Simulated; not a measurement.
**Optical response of a layer of TiS2**

Wanted: the polarisability per area and the absorbance of a TiS2 sheet.

Calculated with an electronic-structure code; DFT, PBE, plane-wave PAW, default files, scalar-relativistic, independent-particle optical response without local fields.

**1. Set-up**

The cell holds 3 atoms: 1 Ti and 2 S. Cell: a = 3.426 Å, b = 3.426 Å, c = 29.406 Å, α = 90.0°, β = 90.0°, γ = 120.0°. It derives from TiS2. One layer cut from layered TiS2. Vacuum lies along c. The height across the vacuum is the one that the program set for its solve, not the one typed.

**2. Relaxation**

Spectra hang on bond lengths, so the cell is first brought to its minimum.

This step: DFT, PBE, plane-wave PAW, default files, scalar-relativistic, relaxation.

File input.yaml:

```yaml
crystal:
  lattice:
    - [3.42574169, 0.0, 0.0]
    - [-1.71287085, 2.96677933, 0.0]
    - [0.0, 0.0, 18.80316428]
  atoms:
    - { symbol: Ti, position: [0.0, 0.0, 0.50009234] }
    - { symbol: S, position: [0.66666667, 0.33333333, 0.5745397] }
    - { symbol: S, position: [0.33333333, 0.66666667, 0.4254603] }
  periodic: [true, true, false]
kpoints:
  mp_grid: { grid: [9, 9, 1] }
scf:
  occupations: { method: fermi_dirac, width: 0.05 }
hamiltonian:
  xc: pbe
  pseudopotentials: { kind: paw }
output:
  forces: true
  stress: true
relax:
  f_tol: 0.02
  max_steps: 50
  cell: {}
```

The run is started by

```
$ dft run input.yaml --threads 4 --pin off --max-ram 8192MiB --backend cpu --events-out ev --progress --plain --runs-dir out
```

Numbers of over 12 decimals in the logs are rounded to 6 here.

What it wrote:

```text
Warning: crystal.periodic: the lattice vector that does not repeat stood 0.000° off the slab's normal, 18.803 Å along it as the deck builds it. The run solves the slab on a vector along the normal, 29.406 Å long, with every atom where it was (on the deck's vector they left 16.00 Å outside them, and the widest stretch free of ions among them is 1.40 Å). A fractional position that the run reports is one of the run's ce [...]
crystal.periodic: the lattice vector that does not repeat stood 0.000° off the slab's normal, 18.803 Å along it as the deck builds it. The run solves the slab on a vector along the normal, 29.406 Å long, with every atom where it was (on the deck's vector they left 16.00 Å outside them, and the widest stretch free of ions among them is 1.40 Å). A fractional position that the run reports is one of the run's cell, which [...]
Engine: dft, aarch64-unknown-linux-gnu
Pseudopotentials: kind: paw
Pseudopotential: Ti, paw, valence charge 12, recommended cutoff 420 eV (normal), Ti.paw
Pseudopotential: S, paw, valence charge 6, recommended cutoff 420 eV (normal), S.paw
Functional definition: PBE
  parameter kappa = 0.804
  parameter beta = 0.066725
  exchange = pbe_x(kappa = kappa, mu = beta*pi^2/3)
  correlation = pbe_c(beta = beta)
Crystal: 3 atoms, lattice volume = 298.869 Å³
Basis set: ecut = 420 eV, 5835 PW (Γ), exchange–correlation on 48×48×400 points (8 copies of the dense FFT grid, shifted against one another)
Bands: 16, of which v1, the nominal top of the filled ones, is band 12 counted from 1 (11 counted from 0)
Symmetry: 6 space group operations
Space group: P3m1 (ITA 156), of the structure as read, at distance tolerance 6.7e-5 Å
k-points: 12 of 81 (time reversal used)
Non-local potential: Ti, projectors of the file, l = 0: 3, l = 1: 2, l = 2: 3, l = 3: 1
Non-local potential: S, projectors of the file, l = 0: 2, l = 1: 2, l = 2: 2
PAW form: soft (Blöchl's): semilocal exchange-correlation on the pseudo side does not see the compensation charge
PAW one-centre angular grid: Ti, 590 points (default); XC on 64 Gauss nodes
PAW one-centre angular grid: S, 110 points (default); XC on 64 Gauss nodes
Initial density: superposition of atomic densities (neutral atoms: chi_scale 0, normalization atom), corrected by the library's trained network
Initial wavefunctions: pseudopotential atomic-orbital guess
Functional: x = pbe(κ = 0.804, μ = 0.219515), c = pbe(β = 0.066725)
SCF iter   1: F=—  HF=-4307.689797 eV  |F-HF|=—  |Δ(HF+E_count)|=         —  Δρ=1.54e-3  dr2=1.39e-2  ethr=1.77e-3  ⟨swp⟩=11.9  Hψ=1648  notcnv=0
preconditioner: auto → LDOS  [insulator: Δε(μ)=0.188 eV  Ē_g=6.930 eV  σ=0.050 eV  W_gap=0.70  n_scr=16 (ndim 8)  ℏωp=8.6 eV  f_vac=0.773  D(μ)=0.39/eV (n_scr^D=4)  ε∞_Penn≈2.5  β→1.0]
SCF iter   2: F=—  HF=-4307.697273 eV  |F-HF|=—  |Δ(HF+E_count)|=   7.48e-3  Δρ=3.41e-3  dr2=7.82e-2  ethr=5.81e-5  ⟨swp⟩=3.7  Hψ=607  notcnv=0
SCF iter   3: F=—  HF=-4307.688722 eV  |F-HF|=—  |Δ(HF+E_count)|=   8.55e-3  Δρ=4.08e-4  dr2=1.11e-3  ethr=5.81e-5  ⟨swp⟩=2.4  Hψ=350  notcnv=0
SCF iter   4: F=—  HF=-4307.688573 eV  |F-HF|=—  |Δ(HF+E_count)|=   1.49e-4  Δρ=6.88e-5  dr2=1.69e-5  ethr=4.64e-6  ⟨swp⟩=2.9  Hψ=341  notcnv=0
SCF iter   5: F=—  HF=-4307.688397 eV  |F-HF|=—  |Δ(HF+E_count)|=   1.76e-4  Δρ=1.35e-5  dr2=1.11e-6  ethr=7.04e-8  ⟨swp⟩=3.5  Hψ=447  notcnv=0
SCF iter   6: F=—  HF=-4307.688397 eV  |F-HF|=—  |Δ(HF+E_count)|=   9.74e-8  Δρ=5.52e-6  dr2=1.49e-7  ethr=4.62e-9  ⟨swp⟩=3.0  Hψ=377  notcnv=0
SCF iter   7: F=-4307.688397 eV  HF=-4307.688397 eV  |F-HF|=2.66e-8  |Δ(HF+E_count)|=   6.80e-8  Δρ=1.02e-6  dr2=5.29e-9  ethr=4.17e-10  ⟨swp⟩=6.6  Hψ=843  notcnv=0
SCF 1 converged in 7 iterations: F = -4307.688397 eV  dr2 = 5.29e-9
  greatest PAW one-centre occupation: 0.999 electrons in one spin orbital (limit 2), on the Ti atom at site 0 (counted from 0), in its partial waves of l = 0
relax step   1: F+E_penalty+E_count = -4307.68839730 eV  Δ(F+E_penalty+E_count) = +0.000e0 eV  max|allowed force component| = 1.747e-1 eV/Å  Δτ_max = 0.0000 Å  P = +0.064 N/m  Ω = 298.869 Å³  fix = [c, alpha, beta]  reactions: c +0.000 N/m  (7 SCF iters, dr2 threshold 1.00e-7 eV, accepted)
Crystal: 3 atoms, lattice volume = 296.240 Å³
Basis set: ecut = 420 eV, 5823 PW (Γ), exchange–correlation on 48×48×400 points (8 copies of the dense FFT grid, shifted against one another)
Initial density: handed on by an earlier stage of this run
Initial wavefunctions: those handed on with the density
iter 1 solved again at ethr=5.04e-6 eV; its pass at ethr=3.10e-3 eV (dr2=1.21e-3 eV) is discarded
SCF iter   1: F=—  HF=-4307.691523 eV  |F-HF|=—  |Δ(HF+E_count)|=         —  Δρ=5.66e-4  dr2=1.37e-3  ethr=5.04e-6  ⟨swp⟩=4.8  Hψ=1866  notcnv=0
preconditioner: auto → LDOS  [insulator: Δε(μ)=0.558 eV  Ē_g=6.892 eV  σ=0.050 eV  W_gap=0.55  n_scr=16 (ndim 8)  ℏωp=8.6 eV  f_vac=0.770  D(μ)=0.70/eV (n_scr^D=6)  ε∞_Penn≈2.6  β→1.0]
SCF iter   2: F=—  HF=-4307.691701 eV  |F-HF|=—  |Δ(HF+E_count)|=   1.79e-4  Δρ=6.24e-4  dr2=3.26e-3  ethr=5.04e-6  ⟨swp⟩=3.2  Hψ=394  notcnv=0  recentre
SCF iter   3: F=—  HF=-4307.691365 eV  |F-HF|=—  |Δ(HF+E_count)|=   3.37e-4  Δρ=2.36e-4  dr2=3.21e-4  ethr=5.04e-6  ⟨swp⟩=2.6  Hψ=311  notcnv=0
SCF iter   4: F=—  HF=-4307.691326 eV  |F-HF|=—  |Δ(HF+E_count)|=   3.87e-5  Δρ=1.33e-5  dr2=7.74e-7  ethr=1.34e-6  ⟨swp⟩=2.4  Hψ=298  notcnv=0
SCF iter   5: F=—  HF=-4307.691200 eV  |F-HF|=—  |Δ(HF+E_count)|=   1.26e-4  Δρ=8.02e-6  dr2=7.51e-7  ethr=1.25e-9  ⟨swp⟩=8.1  Hψ=1042  notcnv=0
SCF iter   6: F=-4307.691200 eV  HF=-4307.691200 eV  |F-HF|=6.90e-8  |Δ(HF+E_count)|=   4.98e-8  Δρ=4.15e-6  dr2=1.80e-7  ethr=1.25e-9  ⟨swp⟩=4.3  Hψ=847  notcnv=0
SCF 2 converged in 6 iterations: F = -4307.691200 eV  dr2 = 1.80e-7
relax step   2: F+E_penalty+E_count = -4307.69119980 eV  Δ(F+E_penalty+E_count) = -2.802e-3 eV  max|allowed force component| = 6.464e-2 eV/Å  Δτ_max = 0.0260 Å  P = -0.119 N/m  Ω = 296.240 Å³  energy of the carried Pulay correction = +2.795e-5 eV  fix = [c, alpha, beta]  reactions: c -0.000 N/m  (6 SCF iters, dr2 threshold 3.00e-7 eV, accepted)
Crystal: 3 atoms, lattice volume = 296.620 Å³
iter 1 solved again at ethr=4.77e-7 eV; its pass at ethr=3.10e-3 eV (dr2=1.14e-4 eV) is discarded
SCF iter   1: F=—  HF=-4307.691593 eV  |F-HF|=—  |Δ(HF+E_count)|=         —  Δρ=1.46e-4  dr2=1.33e-4  ethr=4.77e-7  ⟨swp⟩=4.0  Hψ=1762  notcnv=0
preconditioner: auto → LDOS  [insulator: Δε(μ)=0.564 eV  Ē_g=6.889 eV  σ=0.050 eV  W_gap=0.53  n_scr=16 (ndim 8)  ℏωp=8.6 eV  f_vac=0.771  D(μ)=0.69/eV (n_scr^D=6)  ε∞_Penn≈2.6  β→1.0]
SCF iter   2: F=—  HF=-4307.691558 eV  |F-HF|=—  |Δ(HF+E_count)|=   3.49e-5  Δρ=2.13e-4  dr2=4.11e-4  ethr=4.77e-7  ⟨swp⟩=3.0  Hψ=372  notcnv=0
SCF iter   3: F=—  HF=-4307.691512 eV  |F-HF|=—  |Δ(HF+E_count)|=   4.58e-5  Δρ=4.70e-5  dr2=1.57e-5  ethr=4.77e-7  ⟨swp⟩=2.6  Hψ=316  notcnv=0
SCF iter   4: F=—  HF=-4307.691510 eV  |F-HF|=—  |Δ(HF+E_count)|=   1.62e-6  Δρ=5.79e-6  dr2=2.63e-7  ethr=6.55e-8  ⟨swp⟩=2.5  Hψ=279  notcnv=0
SCF iter   5: F=-4307.691511 eV  HF=-4307.691511 eV  |F-HF|=2.26e-8  |Δ(HF+E_count)|=   9.05e-8  Δρ=2.69e-6  dr2=3.93e-8  ethr=1.09e-9  ⟨swp⟩=6.8  Hψ=865  notcnv=0
SCF 3 converged in 5 iterations: F = -4307.691511 eV  dr2 = 3.93e-8
relax step   3: F+E_penalty+E_count = -4307.69151051 eV  Δ(F+E_penalty+E_count) = -3.107e-4 eV  max|allowed force component| = 6.402e-3 eV/Å  Δτ_max = 0.0059 Å  P = -0.032 N/m  Ω = 296.620 Å³  energy of the carried Pulay correction = +2.389e-5 eV  fix = [c, alpha, beta]  reactions: c -0.000 N/m  (5 SCF iters, dr2 threshold 2.61e-7 eV, accepted)
Initial wavefunctions: pseudopotential atomic-orbital guess (no wavefunctions were taken with the density)
iter 1 solved again at ethr=6.90e-7 eV; its pass at ethr=3.10e-3 eV (dr2=1.66e-4 eV) is discarded
SCF iter   1: F=—  HF=-4307.691633 eV  |F-HF|=—  |Δ(HF+E_count)|=         —  Δρ=3.34e-6  dr2=3.23e-8  ethr=6.90e-7  ⟨swp⟩=4.4  Hψ=2386  notcnv=0
eigensolver tolerance schedule: the retry pair's looser diagonalisation over-reported the residual by 5121.24 of it (diagonalisation noise at an unbounded share of the residual, at the tolerance the schedule requests for it); recorded, not acted on — ethr = c·dr2/N_el stays at c = 1.0e-1
preconditioner: auto → LDOS  [insulator: Δε(μ)=0.563 eV  Ē_g=6.892 eV  σ=0.050 eV  W_gap=0.52  n_scr=16 (ndim 8)  ℏωp=8.6 eV  f_vac=0.771  D(μ)=0.69/eV (n_scr^D=6)  ε∞_Penn≈2.6  β→1.0]
SCF iter   2: F=—  HF=-4307.691489 eV  |F-HF|=—  |Δ(HF+E_count)|=   1.43e-4  Δρ=2.94e-6  dr2=4.50e-8  ethr=1.35e-10  ⟨swp⟩=5.3  Hψ=672  notcnv=0
SCF iter   3: F=—  HF=-4307.691489 eV  |F-HF|=—  |Δ(HF+E_count)|=   3.13e-9  Δρ=8.79e-7  dr2=2.66e-9  ethr=1.35e-10  ⟨swp⟩=2.8  Hψ=374  notcnv=0
SCF iter   4: F=—  HF=-4307.691489 eV  |F-HF|=—  |Δ(HF+E_count)|=  4.60e-10  Δρ=4.14e-7  dr2=6.17e-10  ethr=1.11e-11  ⟨swp⟩=3.2  Hψ=346  notcnv=0
SCF iter   5: F=—  HF=-4307.691489 eV  |F-HF|=—  |Δ(HF+E_count)|=  2.13e-10  Δρ=2.95e-7  dr2=4.69e-10  ethr=2.57e-12  ⟨swp⟩=2.8  Hψ=341  notcnv=0
SCF iter   6: F=-4307.691489 eV  HF=-4307.691489 eV  |F-HF|=2.18e-11  |Δ(HF+E_count)|=  6.22e-10  Δρ=2.62e-8  dr2=2.65e-12  ethr=1.00e-12  ⟨swp⟩=8.3  Hψ=1289  notcnv=0
SCF 4 converged in 6 iterations: F = -4307.691489 eV  dr2 = 2.65e-12
relax step   4: F+E_penalty+E_count = -4307.69148934 eV  Δ(F+E_penalty+E_count) = +2.117e-5 eV  max|allowed force component| = 6.453e-3 eV/Å  Δτ_max = 0.0000 Å  P = -0.032 N/m  Ω = 296.620 Å³  fix = [c, alpha, beta]  reactions: c -0.000 N/m  stress off target by 3.21e-2 N/m on what of the cell is left free  SCF on the basis re-selected at this cell (its energy is not comparable with the rows above)  (6 SCF iters)
basis re-selected at this cell: Δ(F+E_penalty+E_count) = +2.117e-5 eV, ΔP = -0.000 N/m vs the last step (what re-selecting the basis moved, of the pressure what is left beyond the Pulay correction that the steps carried, after the strain that the cell walked since its last selection, with what the two solves' SCF thresholds leave and, on support functions, any second-order correction that the steps lacked; it is no m [...]
SCF converged after 6 iterations
Free energy (F): -4307.691489 eV
Harris-Foulkes:  -4307.691489 eV  (|F-HF|=2.18e-11)
Internal energy: -4307.685960 eV  (E = F + TS)
E sigma→0 (E₀):  -4307.688725 eV
Entropy (-TS):   -0.005530 eV (-1.843 meV/atom)
Fermi energy:    -5.785681 eV
--- Per-component energies (eV) ---
  E_band       = -540.926154
  E_kinetic    = 484.592728
  E_local      = -32491.487919  (includes V_loc(G=0)·N_el)
  E_nonlocal   = 62.602131
  E_hartree    = 15939.529494
  E_xc         = -292.118325
  E_vxc        = -297.311476  (∫ρ·V_xc dr)
  E_paw        = -2246.714368  (= ΣΔE_a)
  E_vpaw       = -178.380835  (= ΣTr[D̂ρ^β])
  E_aug_tail   = 0.000134  (compensation charges beyond the density's cutoff)
  E_ewald      = 14235.910166
  E_smearing   = -0.005530  (= −TS)
  E_closure    = 0.000000  (closes the sum)
  Σ components = -4307.691489   (vs F -4307.691489, Δ=0.00e0)
--- Forces (eV/Å), atoms counted from 1 ---
  atom   1  Ti    -0.00000000    -0.00000000    -0.00559691
  atom   2  S     -0.00000000    -0.00000000    -0.00085626
  atom   3  S      0.00000000     0.00000000     0.00645314
  max |Σ_I F_I| component: 2.45e-8 eV/Å
--- 2D stress c σ (N/m, compression-positive) ---
       -0.032109       0.000000      -0.000000
        0.000000      -0.032109       0.000000
       -0.000000       0.000000      -0.000000
  P = ½ c Tr σ = -0.0321 N/m
--- Relaxed structure (3 steps of the walk, 3 accepted, 1 SCFs on fresh bases) ---
  F+E_penalty+E_count = -4307.69148934 eV   max|allowed force component| = 6.453e-3 eV/Å   (the final SCF, on the basis selected at the relaxed cell)
  cell:  # Å, volume = 296.6202 Å³
    - [3.412830, 2.875871039910776e-9, 0]
    - [-1.706415, 2.955597, 0]
    - [0, 0, 29.406329]
  atoms:
    - { symbol: Ti, position: [0, 0, 0.319742] }
    - { symbol: S, position: [0.666667, 0.333333, 0.368065] }
    - { symbol: S, position: [0.333333, 0.666667, 0.271391] }
```

Run time: 6.3 s. Hardware: 4 threads of Arm Neoverse V2, shared host; peak memory 0.49 GiB; 21 s of CPU time.

With the open boundary the program solves in a cell lengthened to 29.4 Å along the normal; volumes below are of that cell.

Step by step:

```tsv
step	energy less that of the first step (eV)	largest force component (eV/Å)	volume (Å³)
1	0.0000	0.1747	298.87
2	-0.0028	0.0646	296.24
3	-0.0031	0.0064	296.62
4*	-0.0031	0.0065	296.62
```

Relaxation steps marked * repeat the geometry before them on a plane-wave basis chosen anew for their cell, so energy and pressure can jump there.

Forces are held to the 6 operations that the run works with; a distortion that breaks them can't arise in this run.

```tsv
cell as run	before	after	change
a (Å)	3.426	3.413	-0.4 %
b (Å)	3.426	3.413	-0.4 %
```

The atoms that moved most (Å, along periodic axes as changes of fractional coordinates times the final cell, across vacuum about the mean position):

```tsv
atom	dx	dy	dz	length
S2	0.000	0.000	0.020	0.020
S3	0.000	0.000	-0.019	0.019
```

The relaxed structure:

```xyz
3
Lattice="3.4128 0.0000 0.0000 -1.7064 2.9556 0.0000 0.0000 0.0000 29.4063" Properties=species:S:1:pos:R:3
Ti    0.0000    0.0000    9.4024
S     1.7064    0.9852   10.8234
S     0.0000    1.9704    7.9806
```

The relaxation ends with a largest force component of 0.0065 eV/Å.

**3. Ground state and bands**

First the ground state: is it a metal or has it a gap?

This step: DFT, PBE, plane-wave PAW, default files, scalar-relativistic, ground state.

The cell differs from the one that the last finished run ended in (c 29.406 → 17.840 Å).

File input.yaml:

```yaml
crystal:
  lattice:
    - [3.4128299469, 2.9e-09, 0.0]
    - [-1.7064149759, 2.9555974314, 0.0]
    - [0.0, 0.0, 17.84]
  atoms:
    - { symbol: Ti, position: [0.0, 0.0, 0.5000224944] }
    - { symbol: S, position: [0.6666666667, 0.3333333333, 0.5796752095] }
    - { symbol: S, position: [0.3333333333, 0.6666666667, 0.4203247905] }
kpoints:
  mp_grid: { grid: [9, 9, 1] }
  band_path:
    path:
      - [0.0, 0.0, 0.0]
      - [0.5, 0.0, 0.0]
      - [0.33333333, 0.33333333, 0.0]
      - [0.0, 0.0, 0.0]
    npoints: 20
scf:
  occupations: { method: fermi_dirac, width: 0.05 }
  n_extra_bands: 7
hamiltonian:
  xc: pbe
  pseudopotentials: { kind: paw }
output:
  forces: true
  stress: true
  populations: true
  write_bands: true
```

What it wrote:

```text
[...]
Crystal: 3 atoms, lattice volume = 179.951 Å³
Basis set: ecut = 420 eV, 3551 PW (Γ), exchange–correlation on 48×48×240 points (8 copies of the dense FFT grid, shifted against one another)
Bands: 19, of which v1, the nominal top of the filled ones, is band 12 counted from 1 (11 counted from 0)
Symmetry: 6 space group operations
[...]
k-points: 12 of 81 (time reversal used)
[...]
SCF iter   1: F=—  HF=-4307.690526 eV  |F-HF|=—  |Δ(HF+E_count)|=         —  Δρ=1.86e-3  dr2=1.43e-2  ethr=1.77e-3  ⟨swp⟩=8.4  Hψ=1510  notcnv=0  defer=1
[...]
SCF iter   6: F=-4307.691489 eV  HF=-4307.691489 eV  |F-HF|=1.15e-7  |Δ(HF+E_count)|=   3.75e-7  Δρ=4.43e-6  dr2=3.96e-8  ethr=4.17e-10  ⟨swp⟩=11.2  Hψ=1280  notcnv=0
SCF 1 converged in 6 iterations: F = -4307.691489 eV  dr2 = 3.96e-8
[...]
NSCF: frozen V_eff on 61 k-points
SCF converged after 6 iterations
Free energy (F): -4307.691489 eV
[...]
Internal energy: -4307.685960 eV  (E = F + TS)
E sigma→0 (E₀):  -4307.688725 eV
Entropy (-TS):   -0.005529 eV (-1.843 meV/atom)
Fermi energy:    -1.448183 eV
[...]
--- Forces (eV/Å), atoms counted from 1 ---
  atom   1  Ti    -0.00000000     0.00000000    -0.00554909
  atom   2  S      0.00000000     0.00000000    -0.00085679
  atom   3  S      0.00000000    -0.00000000     0.00640613
  max |Σ_I F_I| component: 2.58e-7 eV/Å
--- Stress (GPa, compression-positive) ---
       -0.017734       0.000000      -0.000000
        0.000000      -0.017734      -0.000000
       -0.000000       0.000000      -0.009078
  P = ⅓ Tr σ = -0.0148 GPa (-0.148 kbar)
--- Band table (eV; the first three rows and the last of 12) ---
  k-point 0: bands = [... 8 lower, -4.2159, -2.8658, -1.4437, -1.4437, -1.0090, -1.0090, -0.3712, 2.1499, ... 3 higher]
  k-point 1: bands = [... 8 lower, -4.1670, -2.5585, -2.4917, -2.0065, -0.8381, -0.4763, -0.1194, 1.6960, ... 3 higher]
  k-point 2: bands = [... 8 lower, -4.0798, -4.0009, -2.5667, -2.4260, -1.0117, -0.0431, 0.1981, 1.3808, ... 3 higher]
  k-point 11: bands = [... 8 lower, -5.4737, -4.0921, -3.8496, -3.8490, -0.3321, 0.1466, 0.1471, 1.7488, ... 3 higher]
--- Löwdin populations: 3 sites ---
  site symbol       q [e]
     0     Ti     11.2075
     1      S      6.3180
     2      S      6.3181
  spilling = 0.006517 (of n_electrons = 24.000000)
```

Wall time 2.8 s (4 threads); peak memory 0.44 GiB.

Read-outs, printed or worked out from the files:

* free energy: -4307.6915 eV
* Fermi energy: -1.448 eV
* electrons: 24
* symmetry operations: 6
* gap on the path: 0.05815 eV
* least direct gap on the path: 0.4347 eV

The gap, 0.06 eV, is so small that the occupations stay smeared, and the carriers that the smearing makes get a Drude term. The cell is left with forces up to 0.01 eV/Å after its relaxation.

[end of part 1 of 2]

[Logs are printed without paths, hosts, clocks, repeated set-up lines and the standing remarks that a program may print on its own settings, such as how far it seeks lower states.]

[Hosts, paths, dates, database ids (printed as entryN), source tags and the programs' standing remarks are cut or masked in the printed files.]
